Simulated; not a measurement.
# How GaAs absorbs and reflects light

Wanted: where GaAs starts to absorb, how strongly, and its refractive index.

Method: DFT, PBE, plane-wave PAW, default files, scalar-relativistic, independent-particle optical response without local fields.

The experiments to compare with:

For GaAs, zincblende (semi-insulating GaAs(001) reference substrate, 300 K), “Evidence of valence band perturbations in GaAsN/GaAs(001): A combined variable-angle spectroscopic ellipsometry and modulated photoreflectance investigation” (2008, arxiv:0805.2212) gives, by modulated photoreflectance, low-field lineshape fit: band gap (direct gap E0 at Gamma from PR) 1.418 ± 0.005 eV.

Most raw output is cut from this account.

## (1) Set-up

Symmetry: F-43m, No. 216, cubic system. Conventional cell: a = 5.654 Å, b = 5.654 Å, c = 5.654 Å, α = 90.00°, β = 90.00°, γ = 90.00°. As has 4 Ga at 2.45 Å nearest. Ga has 4 As at 2.45 Å nearest. Farther neighbours are not listed.

## (2) Ground state and bands

The self-consistent density comes first; it also tells whether there is a gap, which decides the occupations and the need for a Drude term.

This step: DFT, PBE, plane-wave PAW, default files, scalar-relativistic, ground state.

input.yaml reads:

```yaml
crystal:
  lattice:
    - [0.0, 2.82685, 2.82685]
    - [2.82685, 0.0, 2.82685]
    - [2.82685, 2.82685, 0.0]
  atoms:
    - { symbol: As, position: [0.75, 0.75, 0.75] }
    - { symbol: Ga, position: [0.0, 0.0, 0.0] }
kpoints:
  mp_grid: { grid: [7, 7, 7] }
  band_path:
    path:
      - [[0.0, 0.0, 0.0], [0.5, 0.0, 0.5], [0.5, 0.25, 0.75], [0.375, 0.375, 0.75], [0.0, 0.0, 0.0], [0.5, 0.5, 0.5], [0.625, 0.25, 0.625], [0.5, 0.25, 0.75], [0.5, 0.5, 0.5], [0.375, 0.375, 0.75]]
      - [[0.625, 0.25, 0.625], [0.5, 0.0, 0.5]]
    npoints: 5
scf:
  occupations: { method: fermi_dirac, width: 0.05 }
  n_extra_bands: 6
hamiltonian:
  xc: pbe
  pseudopotentials: { kind: paw }
output:
  forces: true
  stress: true
  populations: true
  write_bands: true
```

Run with:

```console
> dft run input.yaml --threads 4 --pin off --max-ram 8192MiB --backend cpu --events-out ev --progress --plain --runs-dir out
```

Run time: 1.2 s. Hardware: 4 threads of Arm Neoverse V1, shared host; peak memory 0.34 GiB; 4 s of CPU time.

This step gave:

```
free energy                  : -8639.8282 eV
Fermi energy                 : 8.472 eV
gap by band count            : 0.5149 eV
electrons                    : 28
symmetry operations          : 24
pressure                     : 3.262 GPa
volume                       : 45.18 Å³
gap on the path              : 0.5149 eV
least direct gap on the path : 0.5149 eV
```

There is a gap, 0.51 eV on the path, so no carriers' term is needed. The cell is left with a pressure of 3.3 GPa, as it stands unrelaxed at this level.

Electronic bands along the path, in eV, zero at the Fermi level; v1 is the highest filled band, c1 the lowest empty one:

| point | v4 | v3 | v2 | v1 | c1 | c2 | c3 | c4 |
| --- | --- | --- | --- | --- | --- | --- | --- | --- |
| Γ | -13.01 | -0.28 | -0.28 | -0.28 | 0.23 | 3.45 | 3.45 | 3.45 |
| 0.60 of the way | -11.72 | -5.15 | -2.32 | -2.32 | 1.43 | 2.65 | 7.18 | 7.18 |
| X | -10.51 | -7.10 | -2.96 | -2.96 | 1.18 | 1.38 | 9.89 | 9.89 |
| 0.60 of the way | -10.47 | -6.98 | -3.55 | -3.43 | 2.69 | 2.88 | 7.25 | 7.51 |
| W | -10.45 | -6.91 | -3.82 | -3.62 | 4.34 | 4.44 | 5.13 | 5.76 |
| 0.40 of the way | -10.49 | -6.91 | -3.99 | -3.22 | 3.03 | 4.44 | 6.04 | 6.50 |
| K | -10.55 | -6.91 | -4.14 | -2.54 | 1.68 | 4.35 | 7.67 | 7.78 |
| 0.40 of the way | -11.63 | -5.54 | -3.31 | -1.28 | 2.48 | 5.01 | 5.03 | 5.35 |
| Γ | -13.01 | -0.28 | -0.28 | -0.28 | 0.23 | 3.45 | 3.45 | 3.45 |
| 0.40 of the way | -12.56 | -3.58 | -0.79 | -0.79 | 1.30 | 4.15 | 4.15 | 4.88 |
| L | -11.25 | -6.92 | -1.43 | -1.43 | 0.72 | 4.36 | 4.36 | 7.47 |
| 0.40 of the way | -11.08 | -6.82 | -2.87 | -1.76 | 1.97 | 4.16 | 5.17 | 7.66 |
| U | -10.55 | -6.91 | -4.14 | -2.54 | 1.68 | 4.35 | 7.67 | 7.78 |
| 0.60 of the way | -10.49 | -6.91 | -3.99 | -3.22 | 3.03 | 4.44 | 6.04 | 6.50 |
| W | -10.45 | -6.91 | -3.82 | -3.62 | 4.34 | 4.44 | 5.13 | 5.76 |
| 0.40 of the way | -10.78 | -6.76 | -3.81 | -2.53 | 3.10 | 3.97 | 6.12 | 7.42 |
| L | -11.25 | -6.92 | -1.43 | -1.43 | 0.72 | 4.36 | 4.36 | 7.47 |
| 0.40 of the way | -11.08 | -6.82 | -2.87 | -1.76 | 1.97 | 4.16 | 5.17 | 7.66 |
| K | -10.55 | -6.91 | -4.14 | -2.54 | 1.68 | 4.35 | 7.67 | 7.78 |
| jump to U | -10.55 | -6.91 | -4.14 | -2.54 | 1.68 | 4.35 | 7.67 | 7.78 |
| 0.40 of the way | -10.50 | -7.03 | -3.64 | -2.81 | 1.42 | 2.65 | 8.65 | 8.88 |
| X | -10.51 | -7.10 | -2.96 | -2.96 | 1.18 | 1.38 | 9.89 | 9.89 |

## (3) Spectrum

The spectrum is a sum over vertical transitions between filled and empty bands at the fixed density, so many empty bands are needed.

This step: DFT, PBE, plane-wave PAW, default files, scalar-relativistic, independent-particle optical response without local fields.

input.yaml, the sections that differ from step 2:

```yaml
kpoints:
  mp_grid: { grid: [7, 7, 7] }
scf:
  occupations: { method: fixed }
output:
  optics:
    e_range: [0, 14]
    de: 0.05
    sigma: 0.1
    nscf_kmesh: { grid: [8, 8, 8] }
    bands: { spectra_wanted_up_to: 14 }
# crystal, hamiltonian: as in step 2
```

The job ended after 6.5 s (4 threads; peak memory 0.61 GiB).

Read-outs, printed or worked out from the files:

| Quantity | Value |
| --- | --- |
| electronic dielectric constant ε∞, mean over x, y and z (by symmetry where fewer were run) | 14.19 |
| absorption onset, first axis (α over 10⁴ cm⁻¹, or the direct gap if that lies higher) | 0.6994 eV |
| main peak of Im epsilon, first axis | 4.241 eV |
| photocurrent from vertical transitions in a film 500 nm thick on a perfect mirror (two passes), AM1.5G, no front reflection, all carriers collected | 58.74 mA/cm² |
| least direct gap on the mesh | 0.5148 eV |
| bands summed | 30 |
| spectra valid up to | 22.63 eV |
| program's estimate of the k-sum error in Im epsilon | 0.49 % |
| electrons in the f-sum | 9.523 |

The Im ε, any direction has structure finer than the step of the table below, so its rows give means over 0.5 eV, whole bins alone (the curve runs from 0 to 14 eV). Peaks (eV: height): 2.25: 17.1, 4.25: 38.5.

Im ε, any direction against photon energy; means over each step:

| photon energy (eV) | Im ε, any direction |
| --- | --- |
| 0.5 | 0.451 |
| 1.0 | 1.59 |
| 1.5 | 2.37 |
| 2.0 | 8.12 |
| 2.5 | 14.8 |
| 3.0 | 11.3 |
| 3.5 | 11.8 |
| 4.0 | 25.0 |
| 4.5 | 22.1 |
| 5.0 | 11.7 |
| 5.5 | 10.1 |
| 6.0 | 8.31 |
| 6.5 | 5.44 |
| 7.0 | 3.88 |
| 7.5 | 2.91 |
| 8.0 | 2.35 |
| 8.5 | 2.32 |
| 9.0 | 1.92 |
| 9.5 | 1.47 |
| 10.0 | 1.21 |
| 10.5 | 1.04 |
| 11.0 | 0.872 |
| 11.5 | 0.678 |
| 12.0 | 0.554 |
| 12.5 | 0.480 |
| 13.0 | 0.445 |
| 13.5 | 0.409 |

Re ε, any direction against photon energy:

| photon energy (eV) | Re ε, any direction |
| --- | --- |
| 0.0 | 14.2 |
| 0.5 | 15.1 |
| 1.0 | 15.3 |
| 1.5 | 16.9 |
| 2.0 | 23.1 |
| 2.5 | 12.0 |
| 3.0 | 10.2 |
| 3.5 | 13.9 |
| 4.0 | 15.0 |
| 4.5 | -9.89 |
| 5.0 | -5.88 |
| 5.5 | -3.13 |
| 6.0 | -6.68 |
| 6.5 | -5.58 |
| 7.0 | -4.70 |
| 7.5 | -3.78 |
| 8.0 | -3.03 |
| 8.5 | -2.23 |
| 9.0 | -2.50 |
| 9.5 | -2.11 |
| 10.0 | -1.79 |
| 10.5 | -1.52 |
| 11.0 | -1.35 |
| 11.5 | -1.14 |
| 12.0 | -0.877 |
| 12.5 | -0.709 |
| 13.0 | -0.509 |
| 13.5 | -0.419 |
| 14.0 | -0.313 |

Values under 1 per cm are given as 1. Table of absorption coefficient, any direction by photon energy:

photon energy (eV), log10 absorption coefficient, any direction (1/cm) and a bar:
```
      0.0        0.0 
      0.5        3.3 ################
      1.0        4.3 #####################
      1.5        4.6 ######################
      2.0        5.1 ########################
      2.5        5.7 ###########################
      3.0        5.7 ###########################
      3.5        5.7 ###########################
      4.0        6.0 #############################
      4.5        6.3 ##############################
      5.0        6.2 ##############################
      5.5        6.2 #############################
      6.0        6.2 ##############################
      6.5        6.2 ##############################
      7.0        6.2 ##############################
      7.5        6.2 ##############################
      8.0        6.2 ##############################
      8.5        6.2 #############################
      9.0        6.2 ##############################
      9.5        6.2 ##############################
     10.0        6.2 #############################
     10.5        6.1 #############################
     11.0        6.1 #############################
     11.5        6.1 #############################
     12.0        6.1 #############################
     12.5        6.0 #############################
     13.0        6.0 #############################
     13.5        6.0 #############################
     14.0        5.9 #############################
```

Loss function −Im 1/ε at q → 0, any direction against energy loss; read off at these points:

| energy loss (eV) | loss function −Im 1/ε at q → 0, any direction |
| --- | --- |
| 0.0 | 0 |
| 0.5 | 0.00128 |
| 1.0 | 0.00675 |
| 1.5 | 0.00807 |
| 2.0 | 0.0102 |
| 2.5 | 0.0407 |
| 3.0 | 0.0486 |
| 3.5 | 0.0346 |
| 4.0 | 0.0309 |
| 4.5 | 0.0409 |
| 5.0 | 0.0673 |
| 5.5 | 0.0972 |
| 6.0 | 0.0739 |
| 6.5 | 0.0896 |
| 7.0 | 0.104 |
| 7.5 | 0.128 |
| 8.0 | 0.160 |
| 8.5 | 0.224 |
| 9.0 | 0.192 |
| 9.5 | 0.222 |
| 10.0 | 0.257 |
| 10.5 | 0.306 |
| 11.0 | 0.336 |
| 11.5 | 0.384 |
| 12.0 | 0.515 |
| 12.5 | 0.655 |
| 13.0 | 0.975 |
| 13.5 | 1.19 |
| 14.0 | 1.59 |

The reflectivity at normal incidence, any direction has structure finer than the step of the table below, so its rows give means over 0.5 eV, whole bins alone (the curve runs from 0 to 14 eV). Peaks (eV: height): 2.20: 47.9, 4.35: 66.5, 6.95: 62.0, 11.65: 59.1.

Table of reflectivity at normal incidence, any direction by photon energy; means over each step:

| photon energy (eV) | reflectivity at normal incidence, any direction (%) |
| --- | --- |
| 0.5 | 34.7 |
| 1.0 | 35.5 |
| 1.5 | 37.5 |
| 2.0 | 44.0 |
| 2.5 | 43.6 |
| 3.0 | 39.0 |
| 3.5 | 41.1 |
| 4.0 | 52.3 |
| 4.5 | 64.1 |
| 5.0 | 57.8 |
| 5.5 | 51.9 |
| 6.0 | 61.1 |
| 6.5 | 61.5 |
| 7.0 | 62.0 |
| 7.5 | 60.8 |
| 8.0 | 58.2 |
| 8.5 | 52.3 |
| 9.0 | 56.9 |
| 9.5 | 57.7 |
| 10.0 | 57.2 |
| 10.5 | 55.9 |
| 11.0 | 56.7 |
| 11.5 | 58.4 |
| 12.0 | 56.7 |
| 12.5 | 54.6 |
| 13.0 | 49.1 |
| 13.5 | 46.6 |

From ε follow the optical constants at some laser and lamp lines:

| wavelength (nm) | n | k | R (%) | 1/α |
| --- | --- | --- | --- | --- |
| 1550 | 3.91 | 0.164 | 35.2 | 751 nm |
| 1064 | 3.97 | 0.228 | 35.8 | 371 nm |
| 633 | 4.73 | 0.517 | 42.8 | 97 nm |
| 532 | 4.34 | 1.902 | 46.0 | 22 nm |
| 450 | 3.65 | 1.715 | 40.6 | 21 nm |
| 405 | 3.57 | 1.530 | 38.5 | 21 nm |
| 248 | 1.93 | 3.101 | 57.6 | 6.4 nm |

Rows near the edge hang on the gap, which this functional as a rule makes too small, and phonon-assisted absorption is left out.

A polished face would reflect 46 % of daylight and look faintly yellow-green (CIE x = 0.319, y = 0.345 under D65).

The f-sum over the summed bands holds 9.5 of the cell's 28 electrons outside the frozen cores, 20 of which lie in bands more than 12 eV below the Fermi level, whose transitions come at higher energies. Up to 14 eV the strength has a mean oscillator energy of 4.2 eV, close to the main peak.

## (4) What came out

* gap on the path: 0.515 eV
* least direct gap on the path: 0.515 eV
* electronic dielectric constant ε∞, mean over x, y and z (by symmetry where fewer were run) (independent particles): 14.2
* absorption onset, first axis (α over 10⁴ cm⁻¹, or the direct gap if that lies higher): 0.699 eV
* main peak of Im epsilon, first axis: 4.24 eV
* photocurrent from vertical transitions in a film 500 nm thick on a perfect mirror (two passes), AM1.5G, no front reflection, all carriers collected: 58.7 mA/cm²

In words: At this level (PBE, independent particles) GaAs has ε∞ = 14.2 and n = 3.91 at 1550 nm; absorption sets in near 0.7 eV, and Im ε peaks at 4.2 eV. The gap on the path is direct, 0.51 eV. The absorption coefficient passes 10⁴ cm⁻¹ at 0.70 eV, in the infrared, so it absorbs across the visible. Distinct maxima of Im ε, read by a parabola through the highest points, lie at 2.26 eV (17), 4.24 eV (39) and 5.71 eV (12). The f-sum over the summed bands holds 9.5 of the cell's 28 electrons outside the frozen cores, 20 of which lie in bands more than 12 eV below the Fermi level, whose transitions come at higher energies. Up to 14 eV the strength has a mean oscillator energy of 4.2 eV, close to the main peak. A polished face would reflect 46 % of daylight and look faintly yellow-green (CIE x = 0.319, y = 0.345 under D65). Excitons and phonon-assisted transitions are missing, and so are local fields; PBE gaps are as a rule too small, which pulls the onset down and ε∞ up. In the base run ε includes the program's bounded estimate of what the bands above those summed add.

Computed beside measured:

| quantity | measured | PBE |
| --- | --- | --- |
| band gap (direct gap) (eV) | 1.418 | 0.51 (-0.90 eV) |

Measured values from arxiv:0805.2212 (2008).

How well it matches: The band gap is off by -0.90 eV: a clear miss. Local and semilocal functionals usually give gaps below the measured ones. An optical gap can lie under the band gap by the exciton's binding. Zero-point and thermal motion shift the measured gap. No cell relaxation is part of this session.

[Logs are printed without paths, hosts, clocks, repeated set-up lines and the standing remarks that a program may print on its own settings, such as how far it seeks lower states.]

[Hosts, paths, dates, database ids (printed as entryN), source tags and the programs' standing remarks are cut or masked in the printed files.]
